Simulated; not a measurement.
# FeSi (Fersilicite): the gap up the ladder of methods, part 2 of 2

What gap does each level of theory give for FeSi (Fersilicite), and in what time?

Density functionals, hybrids and G0W0, plane waves, PAW. Known limits of the many-body steps: finite bands, screening cutoff and k mesh; no spin-orbit coupling in G0W0; no spin polarisation; large ε∞ on the G0W0 mesh.

So far. Step 5 (PBE0 on the 4×4×4 mesh): Over mesh and listed points the gap is 2.208 eV, from k = (0.000, 0.000, 0.250) to k = (0.000, 0.400, 0.000). The least direct gap found is 2.275 eV, at k = (0.000, 0.000, 0.333). PBE0 against HSE06: 2.208 − 1.478 = +0.730 eV. Mesh, set of files and cutoff are the same, but the conduction bottom lies at another k point, so this need not be the shift of one pair of states.

The database entry behind the starting cell differs from later determinations by our own check (about 0.5 % short), so it need not match the best structure at ambient conditions.

In doubt: masses and optical values from hybrid runs of this build are listed as unsure (steps 7, 8), which bears on the screening that GW takes from such a start; one-shot GW on d or f shells is unsure (steps 6, 7, 8), so the values of those runs are not to be relied on.

### Step 7. G0W0@HSE06, 4×4×4 mesh, 705 empty bands, screening to 230 eV

This step: G0W0 on HSE06, plane waves, PAW.

Input file input.yaml:

```yaml
crystal:
  lattice:
    - [4.467, 0.0, 0.0]
    - [0.0, 4.467, 0.0]
    - [0.0, 0.0, 4.467]
  atoms:
    - { symbol: Fe, position: [0.1346997115, 0.1346997115, 0.1346997115] }
    - { symbol: Fe, position: [0.3653002885, 0.8653002885, 0.6346997115] }
    - { symbol: Fe, position: [0.6346997115, 0.3653002885, 0.8653002885] }
    - { symbol: Fe, position: [0.8653002885, 0.6346997115, 0.3653002885] }
    - { symbol: Si, position: [0.8402905842, 0.8402905842, 0.8402905842] }
    - { symbol: Si, position: [0.6597094158, 0.1597094158, 0.3402905842] }
    - { symbol: Si, position: [0.3402905842, 0.6597094158, 0.1597094158] }
    - { symbol: Si, position: [0.1597094158, 0.3402905842, 0.6597094158] }
kpoints:
  mp_grid: { grid: [4, 4, 4] }
hamiltonian:
  xc: hse06
scf:
  occupations: { method: fixed }
gw:
  n_empty_bands: 705
  ecut_chi: 230.0
  qp_bands: [v2, c2]
  qp_kpoints: band_edges
  screening: { model: contour_deformation }
```

Launch:

```console
$ dft run input.yaml --threads 3 --pin off --max-ram 92160MiB --backend cuda --events-out ev --progress --plain --runs-dir out --devices 1 --max-vram 13GiB  # rebuilt from the run's record
```

Numbers of over 12 decimals in the logs are rounded to 6 here.

What it wrote:

```text
GPUs: using 1 of 1 available (devices: 1).
[...]
GPU FFT provider: cuFFT
GPU libraries: cuBLAS 13.8.2, cuFFT 12.4.0, cuSOLVER 12.3.4
Crystal: 8 atoms, lattice volume = 89.135 Å³
Basis set: ecut = 420 eV, 1743 PW (Γ)
Bands: 48, of which v1, the nominal top of the filled ones, is band 40 counted from 1 (39 counted from 0)
Symmetry: 12 space group operations
[...]
k-points: 11 of 64 (time reversal used)
[...]
1    41     17.2312   -24.2721    -4.7265   -29.3944  0.7013    17.6291    17.6270  root
     1    42     17.4909   -24.1313    -4.6719   -29.1881  0.7026    17.8779    17.8757  root
[...]
10    39     14.8727   -30.9525     3.2414   -28.7507  0.6997    15.8966    15.9123  root
    10    40     14.8727   -30.9525     3.2414   -28.7507  0.6997    15.8966    15.9123  root
    10    41     17.5946   -23.5553    -5.0355   -28.9016  0.7002    17.9070    17.9055  root
    10    42     17.5946   -23.5553    -5.0355   -28.9016  0.7002    17.9070    17.9055  root
[key lines of the parts left out:]
Free energy (F): -20461.255007 eV
Fermi energy:    15.685839 eV
```

Wall time 1.8 min (1 × NVIDIA H100 80GB HBM3 (shared by 6 runs) with 3 threads of AMD EPYC 7R13 (Zen 3), shared host); peak memory 2.6 GiB.

This step gave:

- bands summed: 745
- RPA ε∞ on this mesh (eigenvalues): 14.33, 14.33, 14.33
- plane waves in the screening matrix: 739
- G0W0 gap over the corrected points: 0.9132 eV
- k of the valence top: 0, 0, 0
- k of the conduction bottom: 0, 0.25, 0.25
- starting gap on the mesh: 1.478 eV
- Z at the valence top: 0.6942
- Z at the conduction bottom: 0.7011
- least direct G0W0 gap over the corrected points: 1.005 eV

Over all 11 irreducible mesh points the G0W0 gap is 0.913 eV, from k = Γ to k = (0.000, 0.250, 0.250). The HSE06 gap of this run on the mesh is 1.478 eV. Other states bound it: the two that bound the G0W0 gap lie 1.931 eV apart in HSE06, so state for state the correction is 0.913 − 1.931 = −1.018 eV, while gap against gap it is 0.913 − 1.478 = −0.565 eV. G0W0@HSE06 against G0W0@r2SCAN with 745 bands: 0.913 − 0.378 = +0.535 eV. The runs also differ in plane-wave cutoff (500 eV and 420 eV), so how much of this comes from the start alone is not known.

### Step 8. G0W0@PBE0, 4×4×4 mesh, 705 empty bands, screening to 230 eV

This step: G0W0 on PBE0, plane waves, PAW.

input.yaml, as its differences from that of step 7:

```diff
@@ -17,3 +17,3 @@
 hamiltonian:
-  xc: hse06
+  xc: pbe0
 scf:
```

What it wrote:

```text
GPUs: using 1 of 1 available (devices: 1).
[...]
GPU FFT provider: cuFFT
GPU libraries: cuBLAS 13.8.2, cuFFT 12.4.0, cuSOLVER 12.3.4
Crystal: 8 atoms, lattice volume = 89.135 Å³
Basis set: ecut = 420 eV, 1743 PW (Γ)
Bands: 48, of which v1, the nominal top of the filled ones, is band 40 counted from 1 (39 counted from 0)
Symmetry: 12 space group operations
[...]
k-points: 11 of 64 (time reversal used)
[...]
1    41     17.6051   -24.1973    -4.6724   -28.9634  0.7228    17.6988    17.6987  root
     1    42     17.8648   -24.0896    -4.5898   -28.7697  0.7244    17.9550    17.9549  root
[...]
10    39     14.4796   -30.9142     3.1513   -29.0915  0.7219    15.7892    15.8081  root
    10    40     14.4796   -30.9142     3.1513   -29.0915  0.7219    15.7892    15.8081  root
    10    41     17.9700   -23.4892    -4.9665   -28.4743  0.7223    17.9886    17.9886  root
    10    42     17.9700   -23.4892    -4.9665   -28.4743  0.7223    17.9886    17.9886  root
[key lines of the parts left out:]
Free energy (F): -20462.807525 eV
Fermi energy:    15.326066 eV
```

The job ended after 2.1 min (1 × NVIDIA H100 80GB HBM3 (shared by 6 runs) with 3 threads; peak memory 2.5 GiB; 2.7 min of CPU time).

This step gave:

| Item | Value |
| --- | --- |
| bands summed | 745 |
| RPA ε∞ on this mesh (eigenvalues) | 12.29, 12.29, 12.29 |
| plane waves in the screening matrix | 739 |
| G0W0 gap over the corrected points | 1.102 eV |
| k of the valence top | 0, 0, 0 |
| k of the conduction bottom | 0, 0.25, 0.25 |
| starting gap on the mesh | 2.208 eV |
| Z at the valence top | 0.7149 |
| Z at the conduction bottom | 0.7227 |
| least direct G0W0 gap over the corrected points | 1.190 eV |

Over all 11 irreducible mesh points the G0W0 gap is 1.102 eV, from k = Γ to k = (0.000, 0.250, 0.250). The PBE0 gap of this run on the mesh is 2.208 eV. Other states bound it: the two that bound the G0W0 gap lie 2.703 eV apart in PBE0, so state for state the correction is 1.102 − 2.703 = −1.601 eV, while gap against gap it is 1.102 − 2.208 = −1.106 eV. G0W0@PBE0 against G0W0@HSE06 with 745 bands: 1.102 − 0.913 = +0.189 eV, with the same mesh, files and cutoffs, and both edges at the same k points. The program's warnings for this run: coarse exchange mesh.

### Step 9. The ladder

Each gap is the least one over the points named; times are wall times on shared hosts, not benchmarks. A G0W0 time includes the run's own self-consistent start. Runs with listed points see these and the mesh alone, so an edge that moves elsewhere is missed. Rows marked * are further runs, not shown as steps, whose inputs differ from the G0W0 step on the same start in the columns given; solver thresholds can differ too.

```csv
level,mesh,"files, cutoff","bands summed, screening",points,gap (eV),valence top,conduction bottom,least direct gap (eV),time
LDA,6×6×6,"soft_2 PAW, 420 eV",-,mesh and listed points,0.148,"(0.167, 0.167, 0.167)","(0.167, 0.167, 0.333)",0.153,6.7 s
r2SCAN,6×6×6,"soft_2 PAW, 500 eV",-,mesh and path,0.340,"(0.000, 0.000, 0.333)","(0.000, 0.400, 0.000)",0.354,13 s
HSE06,4×4×4,"soft_2 PAW, 420 eV",-,mesh and listed points,1.478,"(0.000, 0.000, 0.250)","(0.000, 0.250, 0.250)",1.537,21 s
PBE0,4×4×4,"soft_2 PAW, 420 eV",-,mesh and listed points,2.208,"(0.000, 0.000, 0.250)","(0.000, 0.400, 0.000)",2.275,30 s
G0W0@r2SCAN*,4×4×4,"soft_2 PAW, 500 eV","156, 69 eV",all 11 irreducible mesh points,0.526,Γ,"(0.000, 0.250, 0.250)",0.568,12 s
G0W0@r2SCAN*,4×4×4,"soft_2 PAW, 500 eV","368, 138 eV",all 11 irreducible mesh points,0.391,Γ,"(0.000, 0.250, 0.250)",0.444,22 s
G0W0@r2SCAN,4×4×4,"soft_2 PAW, 500 eV","745, 230 eV",all 11 irreducible mesh points,0.378,Γ,"(0.000, 0.250, 0.250)",0.428,1.7 min
G0W0@HSE06,4×4×4,"soft_2 PAW, 420 eV","745, 230 eV",all 11 irreducible mesh points,0.913,Γ,"(0.000, 0.250, 0.250)",1.005,1.8 min
G0W0@PBE0,4×4×4,"soft_2 PAW, 420 eV","745, 230 eV",all 11 irreducible mesh points,1.102,Γ,"(0.000, 0.250, 0.250)",1.190,2.1 min
```

### Step 10. Outcome

```json
{
  "LDA, over mesh and listed points": "0.148 eV",
  "r2SCAN, over mesh and path": "0.340 eV",
  "HSE06, over mesh and listed points": "1.478 eV",
  "PBE0, over mesh and listed points": "2.208 eV",
  "G0W0@r2SCAN (745 bands, 4×4×4), over all 11 irreducible mesh points": "0.378 eV",
  "G0W0@HSE06, over all 11 irreducible mesh points": "0.913 eV",
  "G0W0@PBE0, over all 11 irreducible mesh points": "1.102 eV",
  "known limits": "finite bands, screening cutoff and k mesh; no spin-orbit coupling in G0W0; no spin polarisation; large ε∞ on the G0W0 mesh"
}
```

What this shows: The rows run from 0.148 eV (LDA) to 2.208 eV (PBE0). They differ in mesh, plane-wave cutoff, bands and screening cutoff of G0W0 and the points over which the gap was sought as well as in level, so only pairs that share these are like for like. G0W0@PBE0 against G0W0@HSE06 with 745 bands: 1.102 − 0.913 = +0.189 eV, with the same mesh, files and cutoffs, and both edges at the same k points. G0W0@r2SCAN (745 bands, 4×4×4) moves the gap of its own start on the mesh by 0.378 − 0.363 = +0.015 eV, with other states at the edges (they lie 0.452 eV apart at the start). Over mesh and path, r2SCAN puts the valence top at k = (0.000, 0.000, 0.333) and conduction bottom at k = (0.000, 0.400, 0.000), where no G0W0 correction was computed. The G0W0 gap over the whole zone is therefore not known from this run; at its settings it can only be equal to or under the 0.378 eV found, and no correction is carried over from another point. For the start itself the gap is 0.340 eV over mesh and path and 0.363 eV on the mesh of the G0W0 run, in runs that differ in mesh (6×6×6 and 4×4×4). G0W0@HSE06 moves the gap of its own start on the mesh by 0.913 − 1.478 = −0.565 eV, with other states at the edges (they lie 1.931 eV apart at the start). Both edges that HSE06 shows over mesh and listed points lie at k points where levels were corrected. G0W0 has the valence top at another k point than that. Levels at other points were not corrected, so a lower G0W0 gap elsewhere in the zone is not ruled out. G0W0@PBE0 moves the gap of its own start on the mesh by 1.102 − 2.208 = −1.106 eV, with other states at the edges (they lie 2.703 eV apart at the start). Over mesh and listed points, PBE0 puts the conduction bottom at k = (0.000, 0.400, 0.000), which is no corrected point. The start's gap on the mesh of the G0W0 run, 2.208 eV, is no wider than the 2.208 eV found there, so it is not shown that this mesh misses an edge. Levels at other points were not corrected, so a lower G0W0 gap elsewhere in the zone is not ruled out. For G0W0@r2SCAN: from 156 bands and 69 eV to 745 bands and 230 eV the gap moves by 0.378 − 0.526 = −0.148 eV (rung by rung 0.526, 0.391, 0.378 eV); bands and screening cutoff rise together, so their parts are not told apart. A line in one over the bands through the two highest rungs gives 0.378 + (0.378 − 0.391) × 368 / (745 − 368) = 0.365 eV, and through the pair below 0.391 + (0.391 − 0.526) × 156 / (368 − 156) = 0.292 eV. The two differ by 0.073 eV, not under the 0.030 eV asked, so the law does not hold well over these rungs and the limit is not known. The other G0W0 rows are shown at one basis each (745 bands), so their distance from the limit is not known here. For G0W0@PBE0: the program's warnings for this run: coarse exchange mesh. The G0W0 runs are scalar-relativistic. The runs have no spin polarisation, and the cell holds Fe; whether a magnetic state lies lower is not shown here. Where d states form a band edge, one-shot GW is known to depend on its start; the orbital character of the edges was not analysed here. The largest eigenvalue of the RPA ε∞ is large: 30 in G0W0@r2SCAN (4×4×4, 745 bands), 31 in G0W0@r2SCAN (4×4×4, 156 bands) and 30 in G0W0@r2SCAN (4×4×4, 368 bands). A perturbation-theory run of this series on r2SCAN, not shown as a step (6×6×6 (response on 216 points) mesh, soft_2 PAW), gives 31.5 (stated error 0.1). No pair of G0W0 runs that differ in the mesh alone is shown (4×4×4 is a supercell whose nearest images lie 18 Å apart), so the error from the mesh is not known here. G0W0@r2SCAN runs of this series with other atomic data on the same mesh, not shown as steps, give 0.393 eV (hard PAW, 1060 eV, 1086 bands, screening to 299 eV); where bands and cutoffs differ too, the part of the files is not isolated.

[Paths, hosts, dates, memory and timing lines, banners, echoed tables and standing remarks are left out of the program output.]

[Logs are printed without paths, hosts, clocks, repeated set-up lines and the standing remarks that a program may print on its own settings, such as how far it seeks lower states.]

[Runs of the session that timed out or met a known fault of the program may be left out.]

[Cells called generated may have been cut or substituted from an entry of the Crystallography Open Database or the Materials Project.]

[Hosts, paths, dates, database ids (printed as entryN), source tags and the programs' standing remarks are cut or masked in the printed files.]

[Where an RPA ε∞ is given, it is that of the G0W0 mesh and is not shown converged in it. Names of k-points follow the symmetry that the program found, which can be lower than the space group named. Band edges on a path are those of the sampled points; other points can move an edge, and change direct to indirect where valleys lie close.]

[Hybrid gaps are those of their k-mesh and are not shown converged in it.]
